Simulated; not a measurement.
# G0W0 on several functionals: MgSiN2 (Pna2_1)

How much of the starting functional survives in the G0W0 gap of MgSiN2 (Pna2_1)?

Calculated with an electronic-structure code; G0W0 on several functionals, plane waves, PAW.

Report form: the programs' logs are mostly left out.

In doubt: masses and optical values from hybrid runs of this build are listed as unsure (steps 3, 4), which bears on the screening that GW takes from such a start.

## Step 1: Set-up

The structure is orthorhombic, space group Pna2_1 (No. 33). The conventional cell has a = 5.271 Å, b = 6.469 Å, c = 4.984 Å, α = 90.00°, β = 90.00°, γ = 90.00°. Nearest to Mg lie 4 N at 2.06 to 2.13 Å. Nearest to Si lie 4 N at 1.73 to 1.77 Å. Nearest to N lie 2 Si at 1.73 to 1.74 Å and 2 Mg at 2.06 to 2.07 Å. N has 2 Si at 1.76 to 1.77 Å and 2 Mg at 2.10 to 2.13 Å nearest. Farther neighbours and most contacts between anions are not listed.

Structure file:

```
Mg Si N
1.0
     5.27078    0.00000    0.00000
     0.00000    6.46916    0.00000
     0.00000    0.00000    4.98401
Mg Si N
4 4 8
Direct
  0.08448 0.62255 0.98660
  0.91552 0.37745 0.48660
  0.41552 0.12255 0.48660
  0.58448 0.87745 0.98660
  0.06930 0.12490 0.00000
  0.93070 0.87510 0.50000
  0.43070 0.62490 0.50000
  0.56930 0.37510 0.00000
  0.04855 0.09562 0.34720
  0.95145 0.90438 0.84720
  0.45145 0.59562 0.84720
  0.54855 0.40438 0.34720
  0.10859 0.65527 0.41020
  0.89141 0.34473 0.91020
  0.39141 0.15527 0.91020
  0.60859 0.84473 0.41020
```

The cell and positions come from the Crystallography Open Database and are kept as given unless a step says otherwise.

## Step 2: G0W0 on LDA

Now the one-shot GW correction: screening in the RPA, then the self-energy of the levels asked for. This step takes PAW set soft_1 files.

This step: G0W0 on LDA, plane waves, PAW; PAW set soft_1.

Input file input.yaml:

```yaml
crystal:
  lattice:
    - [5.27078, 0.0, 0.0]
    - [0.0, 6.46916, 0.0]
    - [0.0, 0.0, 4.98401]
  atoms:
    - { symbol: Mg, position: [0.08448, 0.62255, 0.9866] }
    - { symbol: Mg, position: [0.91552, 0.37745, 0.4866] }
    - { symbol: Mg, position: [0.41552, 0.12255, 0.4866] }
    - { symbol: Mg, position: [0.58448, 0.87745, 0.9866] }
    - { symbol: Si, position: [0.0693, 0.1249, 0.0] }
    - { symbol: Si, position: [0.9307, 0.8751, 0.5] }
    - { symbol: Si, position: [0.4307, 0.6249, 0.5] }
    - { symbol: Si, position: [0.5693, 0.3751, 0.0] }
    - { symbol: "N", position: [0.04855, 0.09562, 0.3472] }
    - { symbol: "N", position: [0.95145, 0.90438, 0.8472] }
    - { symbol: "N", position: [0.45145, 0.59562, 0.8472] }
    - { symbol: "N", position: [0.54855, 0.40438, 0.3472] }
    - { symbol: "N", position: [0.10859, 0.65527, 0.4102] }
    - { symbol: "N", position: [0.89141, 0.34473, 0.9102] }
    - { symbol: "N", position: [0.39141, 0.15527, 0.9102] }
    - { symbol: "N", position: [0.60859, 0.84473, 0.4102] }
kpoints:
  mp_grid: { grid: [4, 2, 4] }
hamiltonian:
  xc: lda
  pseudopotentials: { kind: paw, paw: { folder: soft_1 }, xc_functional: pbe }
scf:
  occupations: { method: fixed }
gw:
  n_empty_bands: 931
  ecut_chi: 180.0
  qp_bands: [v4, c4]
  qp_kpoints: band_edges
  screening: { model: contour_deformation }
```

Run with:

```
$ dft run input.yaml --threads 3 --pin off --max-ram 92160MiB --backend cuda --events-out ev --progress --plain --runs-dir out --devices 1 --max-vram 13GiB
```

It took 78 s on 1 × NVIDIA H100 80GB HBM3 (shared by 6 runs) with 3 threads of AMD EPYC 7R13 (Zen 3), shared host; peak memory 4.2 GiB; 2 min of CPU time.

Numbers from this step:

* bands summed: 979
* RPA ε∞ on this mesh (eigenvalues): 4.194, 4.203, 4.251
* plane waves in the screening matrix: 931
* q-points in the mesh: 32
* G0W0 gap on the mesh: 5.775 eV
* k of the valence top: 0, -0.5, -0.5
* k of the conduction bottom: 0, 0, 0
* starting gap on the mesh: 4.128 eV
* Z at the valence top: 0.7770
* Z at the conduction bottom: 0.8151
* least direct G0W0 gap on the computed points: 6.259 eV

The gap on the mesh goes from 4.13 eV to 5.77 eV, a correction of +1.65 eV. Between the two edge states, bare exchange in place of the xc potential would open the gap by 8.64 eV, and correlation takes back 7.00 eV.

## Step 3: G0W0 on HSE06

One-shot GW remembers its start. Another functional's orbitals and levels show by how much.

This step: G0W0 on HSE06, plane waves, PAW; PAW set soft_1.

input.yaml, as its differences from that of step 2:

```diff
@@ -25,4 +25,4 @@
 hamiltonian:
-  xc: lda
-  pseudopotentials: { kind: paw, paw: { folder: soft_1 }, xc_functional: pbe }
+  xc: hse06
+  pseudopotentials: { kind: paw, paw: { folder: soft_1 } }
 scf:
```

It took 4.8 min on 1 × NVIDIA H100 80GB HBM3 (shared by 6 runs) with 3 threads; peak memory 4.7 GiB.

This step gave:

| Quantity | Value |
| --- | --- |
| bands summed | 979 |
| RPA ε∞ on this mesh (eigenvalues) | 3.471, 3.483, 3.522 |
| plane waves in the screening matrix | 931 |
| q-points in the mesh | 32 |
| G0W0 gap on the mesh | 6.429 eV |
| k of the valence top | 0, -0.5, -0.5 |
| k of the conduction bottom | 0, 0, 0 |
| starting gap on the mesh | 5.514 eV |
| Z at the valence top | 0.8068 |
| Z at the conduction bottom | 0.8415 |
| least direct G0W0 gap on the computed points | 6.923 eV |

Against the run with 4×2×4 mesh, 931 empty bands, screening to 180 eV, PAW set soft_1 files on LDA, the gap moves by +0.65 eV, while the start moved by +1.39 eV.

## Step 4: G0W0 on PBE0

This step: G0W0 on PBE0, plane waves, PAW; PAW set soft_1.

input.yaml, as its differences from that of step 3:

```diff
@@ -25,3 +25,3 @@
 hamiltonian:
-  xc: hse06
+  xc: pbe0
   pseudopotentials: { kind: paw, paw: { folder: soft_1 } }
```

The job ended after 5.4 min (1 × NVIDIA H100 80GB HBM3 (shared by 6 runs) with 3 threads; peak memory 4.7 GiB).

This step gave:

```yaml
bands_summed: 979
rpa_eps_infinity_on_this_mesh_eigenvalues: 3.305, 3.319, 3.354
plane_waves_in_the_screening_matrix: 931
g0w0_gap_on_the_mesh: 6.638 eV
k_of_the_valence_top: 0, -0.5, -0.5
k_of_the_conduction_bottom: 0, 0, 0
starting_gap_on_the_mesh: 6.248 eV
least_direct_g0w0_gap_on_the_computed_points: 7.135 eV
```

Against the run with 4×2×4 mesh, 931 empty bands, screening to 180 eV, PAW set soft_1 files on HSE06, the gap moves by +0.21 eV, while the start moved by +0.73 eV.

## Step 5: The starts together

All on the 4×2×4 mesh with 931 empty bands and screening to 180 eV. Times are wall times on 1 × NVIDIA H100 80GB HBM3 (shared by 6 runs) with 3 threads of AMD EPYC 7R13 (Zen 3), shared host, good to a factor of about two.

| start | starting gap (eV) | shift (eV) | G0W0 gap (eV) | RPA ε∞ (harmonic mean) | Z (valence, conduction) | time |
| --- | --- | --- | --- | --- | --- | --- |
| LDA | 4.13 | +1.65 | 5.77 | 4.22 | 0.78, 0.82 | 78 s |
| HSE06 | 5.51 | +0.92 | 6.43 | 3.49 | 0.81, 0.84 | 4.8 min |
| PBE0 | 6.25 | +0.39 | 6.64 | 3.33 | 0.82, 0.85 | 5.4 min |

How the two edges are built up, in eV (the quasiparticle level is the starting level plus Σx plus Σc less Vxc):

| run | edge | start | Σx | Σc | Vxc | Z | QP |
| --- | --- | --- | --- | --- | --- | --- | --- |
| LDA | valence top | 7.63 | -21.42 | 2.91 | -17.65 | 0.78 | 6.77 |
| LDA | conduction bottom | 11.76 | -9.50 | -4.09 | -14.37 | 0.82 | 12.54 |
| HSE06 | valence top | 7.02 | -21.49 | 2.66 | -18.34 | 0.81 | 6.53 |
| HSE06 | conduction bottom | 12.53 | -8.91 | -3.88 | -13.22 | 0.84 | 12.96 |
| PBE0 | valence top | 6.63 | -21.50 | 2.55 | -18.74 | 0.82 | 6.42 |
| PBE0 | conduction bottom | 12.88 | -8.90 | -3.79 | -12.87 | 0.85 | 13.06 |

For a hybrid start, Vxc holds its share of exact exchange.

## Step 6: Summary of results

* G0W0@LDA: 5.77 eV (start 4.13 eV)
* G0W0@HSE06: 6.43 eV (start 5.51 eV)
* G0W0@PBE0: 6.64 eV (start 6.25 eV)
* known limits: not at the basis limit; coarse k mesh

In words: The starting gaps span 2.12 eV and the G0W0 gaps 0.86 eV. Between LDA and PBE0, 0.86 eV of the 2.12 eV survives, 41 %. PBE0 screens less than LDA (ε∞ 3.33 against 4.22). Of the 0.86 eV by which its G0W0 gap is higher, the correlation part gives +0.66 eV, and exchange with the one-particle terms, which follow the orbitals, +0.20 eV. The smallest correction, +0.39 eV, is on PBE0, the start nearest to reproducing itself. Bands and cutoff are finite, so the gap is not at the basis limit. The miss can reach some tenths of an eV and take either sign; the mesh is an error of its own. The 4×2×4 mesh is coarse for this cell (its supercell is 13 Å along the shortest edge). The RPA ε∞ on it, from the LDA start, is 4.19, 4.20 and 4.25; such meshes misread the long-range screening, most where the gap is narrow.

[Paths, hosts, dates, memory and timing lines, banners, echoed tables and standing remarks are left out of the program output.]

[Logs are printed without paths, hosts, clocks, repeated set-up lines and the standing remarks that a program may print on its own settings, such as how far it seeks lower states.]

[Runs of the session that timed out or met a known fault of the program may be left out.]

[Cells called generated may have been cut or substituted from an entry of the Crystallography Open Database or the Materials Project.]

[Hosts, paths, dates, database ids (printed as entryN), source tags and the programs' standing remarks are cut or masked in the printed files.]
